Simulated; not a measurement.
# GaN (P6_3mc): N_i (6-fold void), q = −2

Wanted: the geometry of N_i (6-fold void) at charge −2 in GaN (P6_3mc), and the states that it brings. We take a cell of 72 host atoms with 1 N put in.

Method: plane-wave PAW DFT, r2SCAN; relaxation and single points of a defect supercell at fixed charge in a uniform background.

### Step 1. The starting structure

The cell holds 73 atoms: 36 Ga and 37 N. Its edges and angles: a = 9.550 Å, b = 9.550 Å, c = 10.368 Å, α = 90.0°, β = 90.0°, γ = 120.0°. It derives from GaN (space group P6_3mc). Nearest the centre at fractional (0.721, 0.776, 0.344): N73 at 0.00 Å, Ga65 at 1.87 Å, N67 at 1.87 Å, Ga41 at 1.87 Å, N43 at 1.87 Å, N68 at 1.87 Å, Ga66 at 1.87 Å, N35 at 2.91 Å. The cell carries charge −2.

As a file:

```xyz
73
Lattice="9.5498 0.0000 0.0000 -4.7749 8.2704 0.0000 0.0000 0.0000 10.3677" Properties=species:S:1:pos:R:3 pbc="T T T"
Ga    1.5916    0.9189    2.5873
Ga    0.0000    1.8379    5.1792
N     1.5916    0.9189    4.5405
N     0.0000    1.8379    1.9486
Ga    1.5916    0.9189    7.7711
Ga    0.0000    1.8379   10.3630
N     1.5916    0.9189    9.7243
N     0.0000    1.8379    7.1324
Ga    0.0000    3.6757    2.5873
Ga   -1.5916    4.5947    5.1792
N     0.0000    3.6757    4.5405
N    -1.5916    4.5947    1.9486
Ga    0.0000    3.6757    7.7711
Ga   -1.5916    4.5947   10.3630
N     0.0000    3.6757    9.7243
N    -1.5916    4.5947    7.1324
Ga   -1.5916    6.4325    2.5873
Ga   -3.1833    7.3515    5.1792
N    -1.5916    6.4325    4.5405
N    -3.1833    7.3515    1.9486
Ga   -1.5916    6.4325    7.7711
Ga   -3.1833    7.3515   10.3630
N    -1.5916    6.4325    9.7243
N    -3.1833    7.3515    7.1324
Ga    4.7749    0.9189    2.5873
Ga    3.1833    1.8379    5.1792
N     4.7749    0.9189    4.5405
N     3.1833    1.8379    1.9486
Ga    4.7749    0.9189    7.7711
Ga    3.1833    1.8379   10.3630
N     4.7749    0.9189    9.7243
N     3.1833    1.8379    7.1324
Ga    3.1833    3.6757    2.5873
Ga    1.5916    4.5947    5.1792
N     3.1833    3.6757    4.5405
N     1.5916    4.5947    1.9486
Ga    3.1833    3.6757    7.7711
Ga    1.5916    4.5947   10.3630
N     3.1833    3.6757    9.7243
N     1.5916    4.5947    7.1324
Ga    1.5916    6.4325    2.5873
Ga    0.0000    7.3515    5.1792
N     1.5916    6.4325    4.5405
N     0.0000    7.3515    1.9486
Ga    1.5916    6.4325    7.7711
Ga    0.0000    7.3515   10.3630
N     1.5916    6.4325    9.7243
N     0.0000    7.3515    7.1324
Ga    7.9582    0.9189    2.5873
Ga    6.3665    1.8379    5.1792
N     7.9582    0.9189    4.5405
N     6.3665    1.8379    1.9486
Ga    7.9582    0.9189    7.7711
Ga    6.3665    1.8379   10.3630
N     7.9582    0.9189    9.7243
N     6.3665    1.8379    7.1324
Ga    6.3665    3.6757    2.5873
Ga    4.7749    4.5947    5.1792
N     6.3665    3.6757    4.5405
N     4.7749    4.5947    1.9486
Ga    6.3665    3.6757    7.7711
Ga    4.7749    4.5947   10.3630
N     6.3665    3.6757    9.7243
N     4.7749    4.5947    7.1324
Ga    4.7749    6.4325    2.5873
Ga    3.1833    7.3515    5.1792
N     4.7749    6.4325    4.5405
N     3.1833    7.3515    1.9486
Ga    4.7749    6.4325    7.7711
Ga    3.1833    7.3515   10.3630
N     4.7749    6.4325    9.7243
N     3.1833    7.3515    7.1324
N     3.1833    6.4138    3.5639
```

The host's dielectric constants go in as inputs: (5.83, 5.83, 6.02) for the electrons alone, (10.10, 10.10, 11.19) with the ions, computed on the host (DFPT, PBEsol, on the r2SCAN cell), and a cell off the functional's own equilibrium shifts the ionic part.

The cell's shortest repeat is 9.5 Å.

The total moment is held at 1 μB.

### Step 2. Relaxation, r2SCAN

Random displacements of about 0.05 Å break the site symmetry at the start, so that the relaxation can reach a distorted minimum if there is one. Forces are taken at one point at (¼, ¼, ¼). The cell holds 2 electrons more than the neutral one, with a uniform background that keeps it neutral on the whole. The electron count is odd, so at least one spin is unpaired; this run locks the moment at 1 μB.

qm2_M1.relax/input.yaml

```yaml
crystal:
  lattice:
    - [3.18327254, 0.0, 0.0]
    - [-1.59163627, 2.75679489, 0.0]
    - [0.0, 0.0, 5.18383161]
  atoms:
    - { symbol: Ga, position: [0.66666667, 0.33333333, 0.49910624] }
    - { symbol: Ga, position: [0.33333333, 0.66666667, 0.99910624] }
    - { symbol: "N", position: [0.66666667, 0.33333333, 0.87589376] }
    - { symbol: "N", position: [0.33333333, 0.66666667, 0.37589376] }
  supercell: [3, 3, 2]
  defects:
    - { interstitial: { symbol: "N", position: [0.72109, 0.775513, 0.34375] } }
total_charge: -2
basis:
  ecutwfc: 500
  xc_grid: 2
hamiltonian:
  xc: r2scan
  pseudopotentials: { kind: paw, paw: { folder: soft_1 } }
kpoints:
  mp_grid: { grid: [1, 1, 1], shift: [0.25, 0.25, 0.25] }
magnetization:
  spin_polarized: true
  initial_magnetization: 1
  spin_locking: { lock_magnetization: hard }
scf:
  occupations: { method: fixed }
  max_iter: 60
output:
  forces: true
  charged_corrections: { epsilon: [5.83, 5.83, 6.02], static_epsilon: [10.1, 10.1, 11.19] }
relax:
  f_tol: 0.02
  max_steps: 80
  random_displacement: { amplitude: 0.05, seed: 4261 }
checkpoint:
  write: "../qm2_M1.relax.run"
  compress: false
  write_wavefunctions: true
  write_every: 100000
```

Command:

```
$ dft run input.yaml --threads 6 --pin off --max-ram 37683MiB --backend cuda --events-out ev --progress --plain --runs-dir out
```

Numbers of over 12 decimals in the logs are rounded to 6 here.

Output:

```text
[... repeated set-up lines and file paths are left out, and long positions are rounded to six places ...]
Warning: This run holds its total moment fixed (magnetization.spin_locking.lock_magnetization: hard) and mixes its density by anderson or broyden (scf.mixing.algorithm, typed or taken by auto). [...]
Engine: dft, x86_64-unknown-linux-gnu
Pseudopotentials: kind: paw
Pseudopotential: Ga, paw, valence charge 13, recommended cutoff 500 eV (meta_gga), soft_1/Ga.paw
Pseudopotential: N, paw, valence charge 5, recommended cutoff 500 eV (meta_gga), soft_1/N.paw
Functional definition: r2SCAN
  parameter k0 = 0.174
  parameter k1 = 0.065
  parameter a1 = 4.9479
  exchange = r2scan_x(k0 = k0, k1 = k1, a1 = a1)
  correlation = r2scan_c
device memory: the entry about to start is reckoned to put 7.6 GiB on a device that reports 78.0 GiB free
GPU FFT provider: cuFFT
GPU libraries: cuBLAS 13.8.2, cuFFT 12.4.0, cuSOLVER 12.3.4
Crystal: 73 atoms, lattice volume = 818.845 Å³
Basis set: ecut = 500 eV, 20899 PW (Γ), exchange–correlation on 144×144×160 points (8 copies of the dense FFT grid, shifted against one another)
Bands: 401, of which v1, the nominal top of the filled ones, is band 328 counted from 1 (327 counted from 0)
Symmetry: 1 space group operations
k-points: 1
Non-local potential: Ga, projectors of the file, l = 0: 2, l = 1: 2, l = 2: 3, l = 3: 1
Non-local potential: N, projectors of the file, l = 0: 2, l = 1: 2, l = 2: 1
PAW form: soft (Blöchl's): semilocal exchange-correlation on the pseudo side does not see the compensation charge
PAW frozen core: Ga, regenerated for the run's functional (the file was generated under x = pbe(κ = 0.804, μ = 0.219515), c = pbe(β = 0.066725))
PAW frozen core: N, regenerated for the run's functional (the file was generated under x = pbe(κ = 0.804, μ = 0.219515), c = pbe(β = 0.066725))
PAW one-centre angular grid: Ga, 590 points (default); XC on 160 Gauss nodes
PAW one-centre angular grid: N, 302 points (default); XC on 160 Gauss nodes
Initial density: superposition of atomic densities (chi_scale 0.1, normalization cell, long waves kept (reshape's long-wave potential 0.25 eV rms))
Starting moments: Σ|m| = 1 μB on 73 of 73 sites
Initial wavefunctions: pseudopotential atomic-orbital guess
GPU buffer pool allocated for 414720 grid points (all kernels)
GPU transforms: local potential: pruned to the plane-wave sphere, on 72×72×75; band sums: pruned to the plane-wave sphere, on 72×72×80
Functional: x = r2scan, c = r2scan; τ floored in thin density (d = 2e-4 eV/Å³)
SCF iter   1: F=—  HF=-150712.065169 eV  |F-HF|=—  |Δ(HF+E_count)|=         —  Δρ=5.51e-2 (↑5.36e-2 ↓5.51e-2)  dr2=8.33e1  dr2_τ=2.67e0  dr2_m=2.51e-2  M=1.000 μB ∫|m|=1.033 μB  β_m=1.20  ethr=3.10e-3  ⟨swp⟩=4.0  Hψ=2136  notcnv=0  defer=138
preconditioner: auto → Resta (q_TF=auto, 2.629 Å⁻¹)  ε∞=4.6  [insulator: Δε(μ)=0.254 eV  Ē_g=17.610 eV  n_scr=236 (ndim 8)  ℏωp=33.2 eV  f_vac=0.000  ε∞_Penn≈4.6]
spin=Collinear: Resta preconditioning applied to the charge; magnetization (m = ρ↑ − ρ↓) channel mixes plain (no charge-response kernel on spin).
SCF iter   2: F=—  HF=-150699.954989 eV  |F-HF|=—  |Δ(HF+E_count)|=    1.21e1  Δρ=3.49e-2 (↑3.49e-2 ↓3.45e-2)  dr2=2.96e1  dr2_τ=1.29e-1  dr2_m=1.08e-2  M=1.000 μB ∫|m|=1.107 μB  β_m=1.20  ethr=3.10e-3  ⟨swp⟩=2.0  Hψ=1502  notcnv=0  defer=139  κ⁻¹=1.0e0(r=1)
SCF iter   3: F=—  HF=-150698.362794 eV  |F-HF|=—  |Δ(HF+E_count)|=    1.59e0  Δρ=1.67e-2 (↑1.64e-2 ↓1.67e-2)  dr2=4.90e0  dr2_τ=2.94e-2  dr2_m=3.59e-3  M=1.000 μB ∫|m|=1.202 μB  β_m=1.20  ethr=3.10e-3  ⟨swp⟩=2.5  Hψ=1324  notcnv=0  defer=141  κ⁻¹=8.1e-2(r=2)
SCF iter   4: F=—  HF=-150698.632253 eV  |F-HF|=—  |Δ(HF+E_count)|=   2.69e-1  Δρ=9.51e-3 (↑9.51e-3 ↓9.37e-3)  dr2=1.56e0  dr2_τ=1.55e-2  dr2_m=1.65e-3  M=1.000 μB ∫|m|=1.270 μB  β_m=1.20  ethr=7.48e-4  ⟨swp⟩=2.0  Hψ=785  notcnv=0  defer=141  κ⁻¹=1.1e-2(r=3)
SCF iter   5: F=—  HF=-150698.633003 eV  |F-HF|=—  |Δ(HF+E_count)|=   7.50e-4  Δρ=1.93e-3 (↑1.93e-3 ↓1.87e-3)  dr2=1.08e-1  dr2_τ=2.06e-3  dr2_m=1.11e-3  M=1.000 μB ∫|m|=1.405 μB  β_m=1.20  ethr=2.39e-4  ⟨swp⟩=2.5  Hψ=1112  notcnv=0  defer=142  κ⁻¹=2.2e-3(r=4)
SCF iter   6: F=—  HF=-150698.651344 eV  |F-HF|=—  |Δ(HF+E_count)|=   1.83e-2  Δρ=1.67e-3 (↑1.67e-3 ↓1.63e-3)  dr2=4.28e-2  dr2_τ=4.08e-4  dr2_m=7.97e-4  M=1.000 μB ∫|m|=1.483 μB  β_m=1.20  ethr=1.65e-5  ⟨swp⟩=2.0  Hψ=1327  notcnv=0  defer=143  κ⁻¹=3.9e-4(r=5)
SCF iter   7: F=—  HF=-150698.684540 eV  |F-HF|=—  |Δ(HF+E_count)|=   3.32e-2  Δρ=1.17e-3 (↑1.17e-3 ↓9.56e-4)  dr2=2.20e-2  dr2_τ=2.31e-4  dr2_m=1.16e-3  M=1.000 μB ∫|m|=1.617 μB  β_m=1.20  ethr=6.54e-6  ⟨swp⟩=3.0  Hψ=1331  notcnv=0  defer=143  κ⁻¹=7.8e-5(r=6)
SCF iter   8: F=—  HF=-150698.693590 eV  |F-HF|=—  |Δ(HF+E_count)|=   9.05e-3  Δρ=5.58e-4 (↑5.58e-4 ↓5.21e-4)  dr2=7.28e-3  dr2_τ=4.33e-5  dr2_m=5.23e-4  M=1.000 μB ∫|m|=1.736 μB  β_m=1.20  ethr=3.36e-6  ⟨swp⟩=3.0  Hψ=1435  notcnv=0  defer=143  κ⁻¹=3.2e-5(r=7)
SCF iter   9: F=—  HF=-150698.697506 eV  |F-HF|=—  |Δ(HF+E_count)|=   3.92e-3  Δρ=3.30e-4 (↑3.30e-4 ↓2.87e-4)  dr2=3.28e-3  dr2_τ=2.24e-5  dr2_m=2.25e-4  M=1.000 μB ∫|m|=1.820 μB  β_m=1.20  ethr=1.11e-6  ⟨swp⟩=3.0  Hψ=1398  notcnv=0  defer=143  κ⁻¹=9.3e-6(r=8)
SCF iter  10: F=—  HF=-150698.700415 eV  |F-HF|=—  |Δ(HF+E_count)|=   2.91e-3  Δρ=2.47e-4 (↑2.47e-4 ↓2.07e-4)  dr2=2.15e-3  dr2_τ=2.05e-5  dr2_m=1.43e-4  M=1.000 μB ∫|m|=1.876 μB  β_m=1.20  ethr=5.00e-7  ⟨swp⟩=3.0  Hψ=1333  notcnv=0  defer=143  κ⁻¹=8.1e-6(r=8)
SCF iter  11: F=—  HF=-150698.702419 eV  |F-HF|=—  |Δ(HF+E_count)|=   2.00e-3  Δρ=1.43e-4 (↑1.15e-4 ↓1.43e-4)  dr2=5.61e-4  dr2_τ=3.76e-6  dr2_m=1.68e-5  M=1.000 μB ∫|m|=1.931 μB  β_m=1.20  ethr=3.28e-7  ⟨swp⟩=3.0  Hψ=1547  notcnv=0  defer=143  κ⁻¹=3.5e-5(r=8)
SCF iter  12: F=—  HF=-150698.702688 eV  |F-HF|=—  |Δ(HF+E_count)|=   2.69e-4  Δρ=1.05e-4 (↑8.84e-5 ↓1.05e-4)  dr2=1.74e-4  dr2_τ=9.82e-7  dr2_m=3.92e-6  M=1.000 μB ∫|m|=1.940 μB  β_m=1.20  ethr=8.57e-8  ⟨swp⟩=3.0  Hψ=1432  notcnv=0  defer=143  κ⁻¹=2.6e-5(r=8)
SCF iter  13: F=—  HF=-150698.702855 eV  |F-HF|=—  |Δ(HF+E_count)|=   1.67e-4  Δρ=4.55e-5 (↑4.55e-5 ↓4.40e-5)  dr2=3.53e-5  dr2_τ=4.94e-7  dr2_m=1.70e-6  M=1.000 μB ∫|m|=1.943 μB  β_m=1.20  ethr=2.66e-8  ⟨swp⟩=3.0  Hψ=1328  notcnv=0  defer=143  κ⁻¹=1.7e-4(r=8)
SCF iter  14: F=—  HF=-150698.702895 eV  |F-HF|=—  |Δ(HF+E_count)|=   4.02e-5  Δρ=2.61e-5 (↑2.61e-5 ↓2.40e-5)  dr2=1.13e-5  dr2_τ=8.12e-8  dr2_m=3.57e-7  M=1.000 μB ∫|m|=1.946 μB  β_m=1.20  ethr=5.40e-9  ⟨swp⟩=3.0  Hψ=1326  notcnv=0  defer=143  κ⁻¹=1.1e-4(r=8)
[...]
SCF iter   5: F=—  HF=-150706.288448 eV  |F-HF|=—  |Δ(HF+E_count)|=   3.67e-3  Δρ=8.34e-5 (↑8.34e-5 ↓8.18e-5)  dr2=1.51e-4  dr2_τ=8.29e-7  dr2_m=1.08e-6  M=1.000 μB ∫|m|=1.199 μB  β_m=1.20  ethr=5.92e-8  ⟨swp⟩=2.0  Hψ=1288  notcnv=0  defer=134  κ⁻¹=2.4e-3(r=4)
SCF iter   6: F=—  HF=-150706.288478 eV  |F-HF|=—  |Δ(HF+E_count)|=   2.97e-5  Δρ=4.32e-5 (↑3.86e-5 ↓4.32e-5)  dr2=3.67e-5  dr2_τ=2.26e-7  dr2_m=4.60e-7  M=1.000 μB ∫|m|=1.199 μB  β_m=1.20  ethr=2.31e-8  ⟨swp⟩=2.0  Hψ=1260  notcnv=0  defer=134  κ⁻¹=4.4e-4(r=5)
SCF iter   7: F=—  HF=-150706.290980 eV  |F-HF|=—  |Δ(HF+E_count)|=   2.50e-3  Δρ=1.18e-5 (↑1.18e-5 ↓1.10e-5)  dr2=2.78e-6  dr2_τ=3.45e-8  dr2_m=9.39e-8  M=1.000 μB ∫|m|=1.199 μB  β_m=1.20  ethr=5.61e-9  ⟨swp⟩=2.0  Hψ=1319  notcnv=0  defer=134  κ⁻¹=1.0e-4(r=6)
SCF iter   8: F=—  HF=-150706.290982 eV  |F-HF|=—  |Δ(HF+E_count)|=   1.77e-6  Δρ=6.17e-6 (↑5.98e-6 ↓6.17e-6)  dr2=5.91e-7  dr2_τ=6.07e-9  dr2_m=8.66e-9  M=1.000 μB ∫|m|=1.199 μB  β_m=1.20  ethr=4.24e-10  ⟨swp⟩=2.0  Hψ=1321  notcnv=0  defer=134  κ⁻¹=1.2e-5(r=7)
SCF iter   9: F=—  HF=-150706.290983 eV  |F-HF|=—  |Δ(HF+E_count)|=   1.23e-6  Δρ=4.01e-6 (↑4.01e-6 ↓3.97e-6)  dr2=2.70e-7  dr2_τ=2.27e-9  dr2_m=1.77e-9  M=1.000 μB ∫|m|=1.199 μB  β_m=1.20  ethr=9.02e-11  ⟨swp⟩=2.0  Hψ=1316  notcnv=0  defer=134  κ⁻¹=2.1e-6(r=8)
SCF iter  10: F=-150706.290984 eV  HF=-150706.290984 eV  |F-HF|=1.60e-8  |Δ(HF+E_count)|=   6.25e-7  Δρ=1.48e-6 (↑1.42e-6 ↓1.48e-6)  dr2=4.45e-8  dr2_τ=3.96e-10  dr2_m=8.89e-10  M=1.000 μB ∫|m|=1.199 μB  ethr=1.53e-11  ⟨swp⟩=1.5  Hψ=2133  notcnv=0
SCF 13 converged in 10 iterations: F = -150706.290984 eV  dr2 = 4.45e-8
relax step  13: F+E_penalty+E_count = -150706.29098360 eV  Δ(F+E_penalty+E_count) = -3.256e-5 eV  max|allowed force component| = 6.063e-3 eV/Å  Δτ_max = 0.0034 Å  (10 SCF iters, accepted)
NSCF: frozen V_eff on 1 k-points
the band table was solved once a step of the walk had ended and its energy, with any forces and stress, was formed, with the checks that follow a solve (3790 applications of the Hamiltonian). They found nothing against the state; [...]
iter 1 solved again at ethr=7.00e-12 eV; its pass at ethr=3.10e-3 eV (dr2=4.59e-8 eV) is discarded
SCF iter   1: F=—  HF=-150706.290984 eV  |F-HF|=—  |Δ(HF+E_count)|=         —  Δρ=1.48e-6 (↑1.42e-6 ↓1.48e-6)  dr2=4.45e-8  dr2_τ=3.96e-10  dr2_m=8.89e-10  M=1.000 μB ∫|m|=1.199 μB  β_m=1.20  ethr=7.00e-12  ⟨swp⟩=2.0  Hψ=2887  notcnv=0
SCF iter   2: F=-150706.290984 eV  HF=-150706.290984 eV  |F-HF|=1.15e-8  |Δ(HF+E_count)|=   1.09e-8  Δρ=1.16e-6 (↑1.06e-6 ↓1.16e-6)  dr2=2.63e-8  dr2_τ=1.73e-10  dr2_m=1.47e-10  M=1.000 μB ∫|m|=1.199 μB  ethr=6.80e-12  ⟨swp⟩=3.0  Hψ=1579  notcnv=0
SCF 14 converged in 2 iterations: F = -150706.290984 eV  dr2 = 2.63e-8
NSCF: frozen V_eff on 1 k-points
the band table was solved once a step of the walk had ended and its energy, with any forces and stress, was formed, with the checks that follow a solve (2852 applications of the Hamiltonian). They found nothing against the state; [...]
SCF converged after 2 iterations
Stability not checked: this state was not tested for a lower state beside it, because the mixer in use, unlike msr1, does not test its closes by its own steps (another_mixer; see scf.mixing.algorithm and scf.lower_state_search)
Magnetization: 1.0000 μB (328.0000 up, 327.0000 down)
Absolute magnetization: 1.2007 μB (∫|ρ↑−ρ↓|, with the PAW one-centre terms)
Spin contamination: 0.0068 ħ² per cell (⟨S²⟩ above its minimum at these occupations)
Per-site moments (μB) at R_I (Å): [(-8.978344850726212e-5, 0.803315), (-6.83460743267539e-5, 0.798213), (0.00818526, 0.797717), [... 70 left out ...]
Free energy (F): -150706.290984 eV
Harris-Foulkes:  -150706.290984 eV  (|F-HF|=1.15e-8)
Internal energy: -150706.290984 eV  (E = F + TS)
E sigma→0 (E₀):  -150706.290984 eV
Fermi energy:    11.108814 (↑ 10.862152, ↓ 11.108814) eV
--- Per-component energies (eV) ---
  E_band       = -444.797502
  E_kinetic    = 8832.891377
  E_local      = -51018.309498  (includes V_loc(G=0)·N_el)
  E_nonlocal   = -1866.327687
  E_hartree    = 32394.942527
  E_xc         = -4256.142660
  E_vxc        = -5161.382215  (∫ρ·V_xc dr)
  E_paw        = -77225.650972  (= ΣΔE_a)
  E_vpaw       = -16302.947924  (= ΣTr[D̂ρ^β])
  E_aug_tail   = 0.001018  (compensation charges beyond the density's cutoff)
  E_vtau       = 281.392235  (kinetic-family band-sum trace: ∫τ·v_τ [+ j·A + Jᵃ·Aᵃ] dr)
  E_ewald      = -57543.090838
  E_core_change = -24.604250  (= ΣΔE_core)
  E_smearing   = -0.000000  (= −TS)
  E_closure    = 0.000000  (closes the sum)
  E_deformation_potential = -36.454468  (in the stress; not in F)
  Σ components = -150706.290984   (vs F -150706.290984, Δ=0.00e0)
--- Forces (eV/Å), atoms counted from 1 ---
  atom   1  Ga    -0.00187440     0.00056958     0.00086283
  atom   2  Ga     0.00212520    -0.00034743    -0.00176771
  [... 30 atoms left out ...]
  atom  33  Ga    -0.00187292     0.00353275     0.00301255
  [... 1 atom left out ...]
  atom  35  N     -0.00040452    -0.00056608    -0.00123948
  [... 5 atoms left out ...]
  atom  41  Ga     0.00127030    -0.00106750    -0.00054867
  [... 1 atom left out ...]
  atom  43  N      0.00606498    -0.00270335    -0.00129292
  [... 16 atoms left out ...]
  atom  60  N     -0.00252395     0.00123424     0.00002992
  [... 4 atoms left out ...]
  atom  65  Ga    -0.00172856     0.00104809     0.00132932
  atom  66  Ga    -0.00021624    -0.00107150    -0.00027991
  atom  67  N     -0.00234867    -0.00012290    -0.00024358
  atom  68  N     -0.00001643     0.00138380    -0.00180938
  [... 4 atoms left out ...]
  atom  73  N     -0.00016714    -0.00434460    -0.00395924
  max |Σ_I F_I| component: 3.83e-3 eV/Å
--- Charged-cell corrections in eV (Makov–Payne, q = -2.000 e, ε = [10.100, 10.100, 11.190]) ---
  F (periodic)     = -150706.290984  (uncorrected; the corrections below are reported, never added to it)
  E_corr1          = +0.839508  (monopole, q²α_M/2ε̄L, of the cell on which ε is isotropic)
  F Makov-Payne    = -150705.451476  (F + E_corr1; no measured alignment; for a localised charge, not one spread in a band: unchecked)
  no potential alignment in this run, which stands beside a crystal: run the host's input off dft write-host-input, and read the two finished runs by dft place-levels (neither reads a slab, a wire or a sheet, whose cell leaves a vacuum)
--- Band table (eV) ---
  k-point 0 ↑: bands = ["-7.1508", "-6.9436", "-6.9322", "-6.8279", [... 393 left out ...] "18.8689", "18.9828", "19.0881", "19.1978"]
  k-point 0 ↓: bands = ["-7.1291", "-6.9372", "-6.8684", "-6.8096", [... 393 left out ...] "18.8818", "18.9947", "19.0972", "19.2108"]
--- Relaxed structure (13 steps of the walk, 11 accepted, 0 SCFs on fresh bases) ---
  F+E_penalty+E_count = -150706.29098360 eV   max|allowed force component| = 6.063e-3 eV/Å
  atoms:
    - { symbol: Ga, position: [0.223177, 0.111870, 0.250355] }
    - { symbol: Ga, position: [0.111926, 0.223289, 0.497134] }
    [... 30 atoms left out ...]
    - { symbol: Ga, position: [0.562843, 0.457053, 0.251665] }
    [... 1 atom left out ...]
    - { symbol: N, position: [0.548672, 0.430731, 0.453087] }
    [... 5 atoms left out ...]
    - { symbol: Ga, position: [0.560693, 0.774531, 0.252909] }
    [... 1 atom left out ...]
    - { symbol: N, position: [0.546925, 0.788480, 0.452838] }
    [... 16 atoms left out ...]
    - { symbol: N, position: [0.787075, 0.547674, 0.172834] }
    [... 4 atoms left out ...]
    - { symbol: Ga, position: [0.878027, 0.772150, 0.251725] }
    - { symbol: Ga, position: [0.775012, 0.885214, 0.495890] }
    - { symbol: N, position: [0.904368, 0.786285, 0.453008] }
    - { symbol: N, position: [0.785769, 0.905483, 0.173107] }
    [... 4 atoms left out ...]
    - { symbol: N, position: [0.666753, 0.668257, 0.319193] }
```

Run time: 29 s. Hardware: 1 × NVIDIA H100 80GB HBM3 with 6 threads of AMD EPYC 7R13 (Zen 3), shared host; peak memory 2.4 GiB; 53 s of CPU time.

Relaxation path:

| step | energy less that of the first step (eV) | largest force component (eV/Å) |
| --- | --- | --- |
| 1 | 0.0000 | 5.9239 |
| 2 | -4.6486 | 4.3310 |
| 3 | -6.9789 | 1.3385 |
| 4 | -7.3674 | 0.7867 |
| 5 | -7.5079 | 0.8743 |
| 6 | -7.5414 | 0.2649 |
| 7 | -7.5667 | 0.1974 |
| 8 | -7.5819 | 0.1941 |
| 9 | -7.5876 | 0.0342 |
| 10 | -7.5868 | 0.0536 |
| 11 | -7.5880 | 0.0177 |
| 12 | -7.5830 | 0.1649 |
| 13 | -7.5881 | 0.0061 |

Relaxation steps 10, 12 were tried and not accepted.

The atoms that moved most (Å, from the sites as typed, ahead of the random displacement, the mean shift of all atoms taken out):

| atom | dx | dy | dz | length |
| --- | --- | --- | --- | --- |
| N73 | -0.005 | -0.886 | -0.251 | 0.921 |
| N43 | -0.131 | 0.090 | 0.158 | 0.225 |
| N60 | 0.128 | -0.064 | -0.153 | 0.209 |
| N67 | 0.109 | 0.072 | 0.160 | 0.207 |
| N68 | -0.001 | 0.139 | -0.150 | 0.204 |
| N35 | 0.002 | -0.112 | 0.161 | 0.196 |
| N36 | -0.111 | -0.049 | -0.150 | 0.193 |
| Ga42 | -0.064 | 0.050 | 0.077 | 0.112 |

The largest force component ends at 0.0061 eV/Å, within the tolerance of 0.02 eV/Å. The energy fell by 7.59 eV, counted from the randomly displaced start.

Neighbours of N73 at the end:

| atom | distance (Å) |
| --- | --- |
| Ga33 | 1.882 |
| Ga65 | 1.882 |
| Ga41 | 1.886 |
| N35 | 2.405 |
| N67 | 2.406 |
| N43 | 2.421 |
| N36 | 2.479 |
| N68 | 2.479 |
| N60 | 2.504 |

(Continued in part 2 of 2.)

[Logs are printed without paths, hosts, clocks, repeated set-up lines and the standing remarks that a program may print on its own settings, such as how far it seeks lower states.]

[Hosts, paths, dates, database ids (printed as entryN), source tags and the programs' standing remarks are cut or masked in the printed files.]

[A defect's name tells the site on which it was built; relaxed atoms can leave that site.]

[For some hosts the program warned that the k-mesh of the response run may be too coarse for force constants and the static dielectric constant; such warnings are not shown here.]
